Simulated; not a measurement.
## Se_O in SrO (Fm-3m), charge 0

Wanted: the geometry of Se_O at charge 0 in SrO (Fm-3m), and the states that it brings. We take a cell of 54 host atoms with 1 O taken out and 1 Se put in.

Method: plane-wave PAW DFT, r2SCAN; relaxation and single points of a defect supercell.

### 1. Set-up

The cell holds 54 atoms: 27 Sr, 26 O and 1 Se. Its edges and angles: a = 10.947 Å, b = 10.947 Å, c = 10.947 Å, α = 60.0°, β = 60.0°, γ = 60.0°. It derives from SrO (space group Fm-3m). Nearest the centre at fractional (0.667, 0.667, 0.333): Se52 at 0.00 Å, Sr27 at 2.58 Å, Sr33 at 2.58 Å, Sr31 at 2.58 Å, Sr43 at 2.58 Å, Sr45 at 2.58 Å, Sr49 at 2.58 Å, O46 at 3.65 Å.

Structure file:

```xyz
54
Lattice="0.0000 7.7404 7.7404 7.7404 0.0000 7.7404 7.7404 7.7404 0.0000" Properties=species:S:1:pos:R:3 pbc="T T T"
Sr    2.5801    2.5801    2.5801
O     0.0000    0.0000    0.0000
Sr    5.1603    5.1603    2.5801
O     2.5801    2.5801    0.0000
Sr    7.7404    7.7404    2.5801
O     5.1603    5.1603    0.0000
Sr    5.1603    2.5801    5.1603
O     2.5801    0.0000    2.5801
Sr    7.7404    5.1603    5.1603
O     5.1603    2.5801    2.5801
Sr   10.3205    7.7404    5.1603
O     7.7404    5.1603    2.5801
Sr    7.7404    2.5801    7.7404
O     5.1603    0.0000    5.1603
Sr   10.3205    5.1603    7.7404
O     7.7404    2.5801    5.1603
Sr   12.9007    7.7404    7.7404
O    10.3205    5.1603    5.1603
Sr    2.5801    5.1603    5.1603
O     0.0000    2.5801    2.5801
Sr    5.1603    7.7404    5.1603
O     2.5801    5.1603    2.5801
Sr    7.7404   10.3205    5.1603
O     5.1603    7.7404    2.5801
Sr    5.1603    5.1603    7.7404
O     2.5801    2.5801    5.1603
Sr    7.7404    7.7404    7.7404
O     5.1603    5.1603    5.1603
Sr   10.3205   10.3205    7.7404
O     7.7404    7.7404    5.1603
Sr    7.7404    5.1603   10.3205
O     5.1603    2.5801    7.7404
Sr   10.3205    7.7404   10.3205
O     7.7404    5.1603    7.7404
Sr   12.9007   10.3205   10.3205
O    10.3205    7.7404    7.7404
Sr    2.5801    7.7404    7.7404
O     0.0000    5.1603    5.1603
Sr    5.1603   10.3205    7.7404
O     2.5801    7.7404    5.1603
Sr    7.7404   12.9007    7.7404
O     5.1603   10.3205    5.1603
Sr    5.1603    7.7404   10.3205
O     2.5801    5.1603    7.7404
Sr    7.7404   10.3205   10.3205
O     5.1603    7.7404    7.7404
Sr   10.3205   12.9007   10.3205
O     7.7404   10.3205    7.7404
Sr    7.7404    7.7404   12.9007
O     5.1603    5.1603   10.3205
Sr   10.3205   10.3205   12.9007
Se    7.7404    7.7404   10.3205
Sr   12.9007   12.9007   12.9007
O    10.3205   10.3205   10.3205
```

Known beforehand: the electronic dielectric constant, 3.86, and the static one, 21.43, computed on the host (DFPT, PBEsol, on the r2SCAN cell), and a cell off the functional's own equilibrium shifts the ionic part.

The cell's shortest repeat is 10.9 Å.

### 2. Geometry, r2SCAN

Each atom starts 0.05 Å or so off its site in a random direction: a symmetric start keeps its symmetry, and would miss off-centre moves and Jahn–Teller distortions. Forces are taken at one point at (¼, ¼, ¼).

q0.relax/input.yaml reads:

```yaml
crystal:
  lattice:
    - [0.0, 2.58013597, 2.58013597]
    - [2.58013597, 0.0, 2.58013597]
    - [2.58013597, 2.58013597, 0.0]
  atoms:
    - { symbol: Sr, position: [0.5, 0.5, 0.5] }
    - { symbol: O, position: [0.0, 0.0, 0.0] }
  supercell: [3, 3, 3]
  defects: [{ substitution: { at: 51, symbol: Se } }]
basis:
  ecutwfc: 500
  xc_grid: 2
hamiltonian:
  xc: r2scan
  pseudopotentials: { kind: paw, paw: { folder: soft_1 } }
kpoints:
  mp_grid: { grid: [1, 1, 1], shift: [0.25, 0.25, 0.25] }
scf:
  occupations: { method: fixed }
  max_iter: 100
output:
  forces: true
  charged_corrections: { epsilon: 3.86, static_epsilon: 21.43 }
relax:
  f_tol: 0.02
  max_steps: 80
  random_displacement: { amplitude: 0.05, seed: 5375 }
checkpoint:
  write: "../q0.relax.run"
  compress: false
  write_wavefunctions: true
  write_every: 100000
```

The run is started by

```
> dft run input.yaml --threads 4 --pin off --max-ram 15073MiB --backend cpu --events-out ev --progress --plain --runs-dir out
```

Numbers of over 12 decimals in the logs are rounded to 6 here.

What it wrote:

```text
[... repeated set-up lines and file paths are left out, and long positions are rounded to six places ...]
Engine: dft, aarch64-unknown-linux-gnu
Pseudopotentials: kind: paw
Pseudopotential: Sr, paw, valence charge 10, recommended cutoff 500 eV (meta_gga), soft_1/Sr.paw
Pseudopotential: O, paw, valence charge 6, recommended cutoff 500 eV (meta_gga), soft_1/O.paw
Pseudopotential: Se, paw, valence charge 16, recommended cutoff 500 eV (meta_gga), soft_1/Se.paw
Functional definition: r2SCAN
  parameter k0 = 0.174
  parameter k1 = 0.065
  parameter a1 = 4.9479
  exchange = r2scan_x(k0 = k0, k1 = k1, a1 = a1)
  correlation = r2scan_c
Crystal: 54 atoms, lattice volume = 927.516 Å³
Basis set: ecut = 500 eV, 23505 PW (Γ), exchange–correlation on 160×160×160 points (8 copies of the dense FFT grid, shifted against one another)
Bands: 275, of which v1, the nominal top of the filled ones, is band 221 counted from 1 (220 counted from 0)
Symmetry: 1 space group operations
k-points: 1
Non-local potential: Sr, projectors of the file, l = 0: 3, l = 1: 2, l = 2: 2
Non-local potential: O, projectors of the file, l = 0: 2, l = 1: 2, l = 2: 1
Non-local potential: Se, projectors of the file, l = 0: 2, l = 1: 2, l = 2: 3, l = 3: 1
PAW form: soft (Blöchl's): semilocal exchange-correlation on the pseudo side does not see the compensation charge
PAW frozen core: Sr, regenerated for the run's functional (the file was generated under x = pbe(κ = 0.804, μ = 0.219515), c = pbe(β = 0.066725))
PAW frozen core: O, regenerated for the run's functional (the file was generated under x = pbe(κ = 0.804, μ = 0.219515), c = pbe(β = 0.066725))
PAW frozen core: Se, regenerated for the run's functional (the file was generated under x = pbe(κ = 0.804, μ = 0.219515), c = pbe(β = 0.066725))
PAW one-centre angular grid: Sr, 302 points (default); XC on 160 Gauss nodes
PAW one-centre angular grid: O, 302 points (default); XC on 160 Gauss nodes
PAW one-centre angular grid: Se, 590 points (default); XC on 160 Gauss nodes
Initial density: superposition of atomic densities (chi_scale 0.1, normalization cell, long waves kept (reshape's long-wave potential 0.09 eV rms))
Initial wavefunctions: pseudopotential atomic-orbital guess
Functional: x = r2scan, c = r2scan; τ floored in thin density (d = 2e-4 eV/Å³)
SCF iter   1: F=—  HF=-116337.358411 eV  |F-HF|=—  |Δ(HF+E_count)|=         —  Δρ=7.62e-2  dr2=4.36e1  dr2_τ=2.00e0  ethr=3.10e-3  ⟨swp⟩=9.0  Hψ=1471  notcnv=0  defer=51
preconditioner: auto → Resta (q_TF=auto, 2.411 Å⁻¹)  ε∞=3.2  [insulator: Δε(μ)=2.570 eV  Ē_g=15.881 eV  n_scr=228 (ndim 8)  ℏωp=23.7 eV  f_vac=0.000  ε∞_Penn≈3.2]
SCF iter   2: F=—  HF=-116336.080897 eV  |F-HF|=—  |Δ(HF+E_count)|=    1.28e0  Δρ=3.12e-2  dr2=1.10e1  dr2_τ=1.48e0  ethr=3.10e-3  ⟨swp⟩=3.0  Hψ=554  notcnv=0  defer=51
SCF iter   3: F=—  HF=-116335.631406 eV  |F-HF|=—  |Δ(HF+E_count)|=   4.49e-1  Δρ=1.62e-2  dr2=2.65e0  dr2_τ=1.22e-1  ethr=2.49e-3  ⟨swp⟩=3.0  Hψ=367  notcnv=0  defer=51
SCF iter   4: F=—  HF=-116336.423321 eV  |F-HF|=—  |Δ(HF+E_count)|=   7.92e-1  Δρ=3.55e-3  dr2=1.01e-1  dr2_τ=1.15e-2  ethr=5.99e-4  ⟨swp⟩=5.0  Hψ=455  notcnv=0  defer=52
SCF iter   5: F=—  HF=-116336.451978 eV  |F-HF|=—  |Δ(HF+E_count)|=   2.87e-2  Δρ=2.01e-3  dr2=3.04e-2  dr2_τ=3.38e-3  ethr=2.29e-5  ⟨swp⟩=4.0  Hψ=455  notcnv=0  defer=52
SCF iter   6: F=—  HF=-116336.446776 eV  |F-HF|=—  |Δ(HF+E_count)|=   5.20e-3  Δρ=4.67e-4  dr2=1.20e-3  dr2_τ=2.08e-4  ethr=6.88e-6  ⟨swp⟩=2.0  Hψ=419  notcnv=0  defer=52
SCF iter   7: F=—  HF=-116336.449168 eV  |F-HF|=—  |Δ(HF+E_count)|=   2.39e-3  Δρ=9.54e-5  dr2=5.20e-5  dr2_τ=7.56e-6  ethr=2.71e-7  ⟨swp⟩=2.0  Hψ=379  notcnv=0  defer=52
SCF iter   8: F=—  HF=-116336.449196 eV  |F-HF|=—  |Δ(HF+E_count)|=   2.79e-5  Δρ=4.31e-5  dr2=1.29e-5  dr2_τ=1.80e-6  ethr=2.26e-9  ⟨swp⟩=5.0  Hψ=1024  notcnv=0
SCF iter   9: F=-116336.449194 eV  HF=-116336.449194 eV  |F-HF|=3.69e-7  |Δ(HF+E_count)|=   1.13e-6  Δρ=1.17e-5  dr2=9.35e-7  dr2_τ=1.44e-7  ethr=2.26e-9  ⟨swp⟩=5.0  Hψ=808  notcnv=0
SCF 1 converged in 9 iterations: F = -116336.449194 eV  dr2 = 9.35e-7
  greatest PAW one-centre occupation: 1.000 electrons in one spin orbital (limit 2), on the Se atom at site 51 (counted from 0), in its partial waves of l = 2
relax step   1: F+E_penalty+E_count = -116336.44919410 eV  Δ(F+E_penalty+E_count) = +0.000e0 eV  max|allowed force component| = 4.690e0 eV/Å  Δτ_max = 0.0000 Å  (9 SCF iters, dr2 threshold 1.00e-5 eV, accepted)
[... the SCF cycles and remarks between the steps are left out from here to the last step ...]
relax step   2: F+E_penalty+E_count = -116338.93212226 eV  Δ(F+E_penalty+E_count) = -2.483e0 eV  max|allowed force component| = 4.931e-1 eV/Å  Δτ_max = 0.1950 Å  (6 SCF iters, dr2 threshold 1.00e-4 eV, accepted)
relax step   3: F+E_penalty+E_count = -116339.24077675 eV  Δ(F+E_penalty+E_count) = -3.087e-1 eV  max|allowed force component| = 9.697e-2 eV/Å  Δτ_max = 0.0846 Å  (7 SCF iters, dr2 threshold 1.52e-5 eV, accepted)
relax step   4: F+E_penalty+E_count = -116339.24878290 eV  Δ(F+E_penalty+E_count) = -8.006e-3 eV  max|allowed force component| = 2.054e-2 eV/Å  Δτ_max = 0.0141 Å  (6 SCF iters, dr2 threshold 5.88e-7 eV, accepted)
SCF iter   1: F=—  HF=-116339.246946 eV  |F-HF|=—  |Δ(HF+E_count)|=         —  Δρ=1.30e-4  dr2=1.19e-4  dr2_τ=1.51e-3  ethr=2.14e-7  ⟨swp⟩=5.0  Hψ=679  notcnv=0  defer=52
SCF iter   2: F=—  HF=-116339.247171 eV  |F-HF|=—  |Δ(HF+E_count)|=   2.25e-4  Δρ=6.00e-5  dr2=2.54e-5  dr2_τ=2.34e-6  ethr=2.68e-8  ⟨swp⟩=2.0  Hψ=511  notcnv=0  defer=52
SCF iter   3: F=—  HF=-116339.248912 eV  |F-HF|=—  |Δ(HF+E_count)|=   1.74e-3  Δρ=2.75e-5  dr2=5.66e-6  dr2_τ=8.23e-7  ethr=5.74e-9  ⟨swp⟩=2.0  Hψ=449  notcnv=0  defer=47
SCF iter   4: F=—  HF=-116339.248911 eV  |F-HF|=—  |Δ(HF+E_count)|=   4.75e-8  Δρ=8.24e-6  dr2=4.57e-7  dr2_τ=5.03e-8  ethr=1.28e-9  ⟨swp⟩=2.0  Hψ=416  notcnv=0  defer=47
SCF iter   5: F=-116339.248912 eV  HF=-116339.248912 eV  |F-HF|=1.18e-9  |Δ(HF+E_count)|=   2.79e-7  Δρ=1.95e-6  dr2=3.37e-8  dr2_τ=5.08e-9  ethr=2.26e-11  ⟨swp⟩=5.0  Hψ=1013  notcnv=0
SCF 5 converged in 5 iterations: F = -116339.248912 eV  dr2 = 3.37e-8
relax step   5: F+E_penalty+E_count = -116339.24891175 eV  Δ(F+E_penalty+E_count) = -1.289e-4 eV  max|allowed force component| = 1.231e-3 eV/Å  Δτ_max = 0.0019 Å  (5 SCF iters, accepted)
NSCF: frozen V_eff on 1 k-points
the band table was solved once a step of the walk had ended and its energy, with any forces and stress, was formed, with the checks that follow a solve (1449 applications of the Hamiltonian). They found nothing against the state; [...]
iter 1 solved again at ethr=7.65e-12 eV; its pass at ethr=3.10e-3 eV (dr2=3.38e-8 eV) is discarded
SCF iter   1: F=—  HF=-116339.248912 eV  |F-HF|=—  |Δ(HF+E_count)|=         —  Δρ=1.95e-6  dr2=3.36e-8  dr2_τ=5.08e-9  ethr=7.65e-12  ⟨swp⟩=1.0  Hψ=766  notcnv=0
SCF iter   2: F=-116339.248912 eV  HF=-116339.248912 eV  |F-HF|=2.97e-9  |Δ(HF+E_count)|=   3.58e-9  Δρ=1.02e-6  dr2=1.04e-8  dr2_τ=6.94e-10  ethr=7.61e-12  ⟨swp⟩=4.0  Hψ=763  notcnv=0
SCF 6 converged in 2 iterations: F = -116339.248912 eV  dr2 = 1.04e-8
NSCF: frozen V_eff on 1 k-points
the band table was solved once a step of the walk had ended and its energy, with any forces and stress, was formed, with the checks that follow a solve (976 applications of the Hamiltonian). They found nothing against the state; [...]
SCF converged after 2 iterations
Free energy (F): -116339.248912 eV
Harris-Foulkes:  -116339.248912 eV  (|F-HF|=2.97e-9)
Internal energy: -116339.248912 eV  (E = F + TS)
E sigma→0 (E₀):  -116339.248912 eV
Fermi energy:    7.907652 eV
--- Per-component energies (eV) ---
  E_band       = -2195.512987
  E_kinetic    = 10916.993916
  E_local      = -26272.813838  (includes V_loc(G=0)·N_el)
  E_nonlocal   = 7270.506344
  E_hartree    = 7725.145092
  E_xc         = -6446.413214
  E_vxc        = -7452.626713  (∫ρ·V_xc dr)
  E_paw        = -79637.786726  (= ΣΔE_a)
  E_vpaw       = -2532.594332  (= ΣTr[D̂ρ^β])
  E_aug_tail   = 0.007120  (compensation charges beyond the density's cutoff)
  E_vtau       = 424.723519  (kinetic-family band-sum trace: ∫τ·v_τ [+ j·A + Jᵃ·Aᵃ] dr)
  E_ewald      = -29888.349400
  E_core_change = -6.538207  (= ΣΔE_core)
  E_smearing   = -0.000000  (= −TS)
  E_closure    = 0.000000  (closes the sum)
  Σ components = -116339.248912   (vs F -116339.248912, Δ=0.00e0)
--- Forces (eV/Å), atoms counted from 1 ---
  atom   1  Sr     0.00037004    -0.00015489    -0.00019358
  atom   2  O      0.00015341    -0.00023873     0.00045194
  [... 24 atoms left out ...]
  atom  27  Sr     0.00009548    -0.00064436    -0.00007983
  [... 3 atoms left out ...]
  atom  31  Sr    -0.00091874    -0.00020908    -0.00108887
  [... 1 atom left out ...]
  atom  33  Sr     0.00012039     0.00090107     0.00013972
  [... 2 atoms left out ...]
  atom  36  O      0.00001456    -0.00006174     0.00008314
  [... 6 atoms left out ...]
  atom  43  Sr    -0.00000180    -0.00057468    -0.00018857
  [... 1 atom left out ...]
  atom  45  Sr     0.00085398     0.00017500     0.00060125
  [... 2 atoms left out ...]
  atom  48  O      0.00004774    -0.00026071    -0.00003954
  atom  49  Sr     0.00046192     0.00125474    -0.00001126
  [... 2 atoms left out ...]
  atom  52  Se    -0.00036694     0.00029800    -0.00023544
  [... 1 atom left out ...]
  atom  54  O      0.00005356     0.00036204    -0.00009929
  max |Σ_I F_I| component: 3.31e-3 eV/Å
--- Band table (eV) ---
  k-point 0: bands = ["-37.5456", "-37.5456", "-37.5352", "-37.5328", [... 267 left out ...] "15.7416", "15.7417", "15.7784", "16.0749"]
--- Relaxed structure (5 steps of the walk, 5 accepted, 0 SCFs on fresh bases) ---
  F+E_penalty+E_count = -116339.24891175 eV   max|allowed force component| = 1.231e-3 eV/Å
  atoms:
    - { symbol: Sr, position: [0.166945, 0.166576, 0.166759] }
    - { symbol: O, position: [0.003682, 0.003305, -0.003897] }
    [... 24 atoms left out ...]
    - { symbol: Sr, position: [0.486466, 0.486076, 0.513366] }
    [... 3 atoms left out ...]
    - { symbol: Sr, position: [0.486474, 0.847218, 0.152249] }
    [... 1 atom left out ...]
    - { symbol: Sr, position: [0.486335, 0.847115, 0.513238] }
    [... 2 atoms left out ...]
    - { symbol: O, position: [0.329476, 0.666591, 0.670245] }
    [... 6 atoms left out ...]
    - { symbol: Sr, position: [0.847572, 0.486094, 0.152255] }
    [... 1 atom left out ...]
    - { symbol: Sr, position: [0.847476, 0.485961, 0.513244] }
    [... 2 atoms left out ...]
    - { symbol: O, position: [0.666966, 0.329106, 0.670248] }
    - { symbol: Sr, position: [0.847450, 0.847103, 0.152113] }
    [... 2 atoms left out ...]
    - { symbol: Se, position: [0.666954, 0.666591, 0.332770] }
    [... 1 atom left out ...]
    - { symbol: O, position: [0.666914, 0.666554, 0.670218] }
```

It took 96 s on 4 threads of Arm Neoverse V2, shared host; peak memory 2.4 GiB; 6.2 min of CPU time.

The steps of the relaxation:

```
step  energy less that of the first step (eV)  largest force component (eV/Å)
   1                                   0.0000                          4.6904
   2                                  -2.4829                          0.4931
   3                                  -2.7916                          0.0970
   4                                  -2.7996                          0.0205
   5                                  -2.7997                          0.0012
```

The atoms that moved most (Å, from the sites as typed, ahead of the random displacement, the mean shift of all atoms taken out):

```
atom      dx      dy      dz  length
Sr49  -0.001  -0.001   0.214   0.214
Sr43  -0.214   0.001   0.001   0.214
Sr45  -0.001   0.214  -0.001   0.214
Sr33   0.214  -0.001  -0.001   0.214
Sr27   0.001   0.001  -0.214   0.214
Sr31   0.001  -0.214   0.001   0.214
  O2   0.000   0.001   0.052   0.052
  O8  -0.052   0.000   0.000   0.052
```

The largest force component ends at 0.0012 eV/Å, within the tolerance of 0.02 eV/Å. The energy fell by 2.80 eV, counted from the randomly displaced start.

Neighbours of Se52 at the end:

```
atom  distance (Å)
Sr33         2.794
Sr45         2.794
Sr31         2.794
Sr27         2.794
Sr49         2.794
Sr43         2.794
 O40         3.693
 O16         3.693
 O34         3.693
 O54         3.693
 O50         3.694
 O46         3.694
 O14         3.694
 O36         3.694
 O38         3.694
 O48         3.694
```

(Continued in part 2 of 2.)

[Logs are printed without paths, hosts, clocks, repeated set-up lines and the standing remarks that a program may print on its own settings, such as how far it seeks lower states.]

[Hosts, paths, dates, database ids (printed as entryN), source tags and the programs' standing remarks are cut or masked in the printed files.]

[A defect's name tells the site on which it was built; relaxed atoms can leave that site.]

[For some hosts the program warned that the k-mesh of the response run may be too coarse for force constants and the static dielectric constant; such warnings are not shown here.]
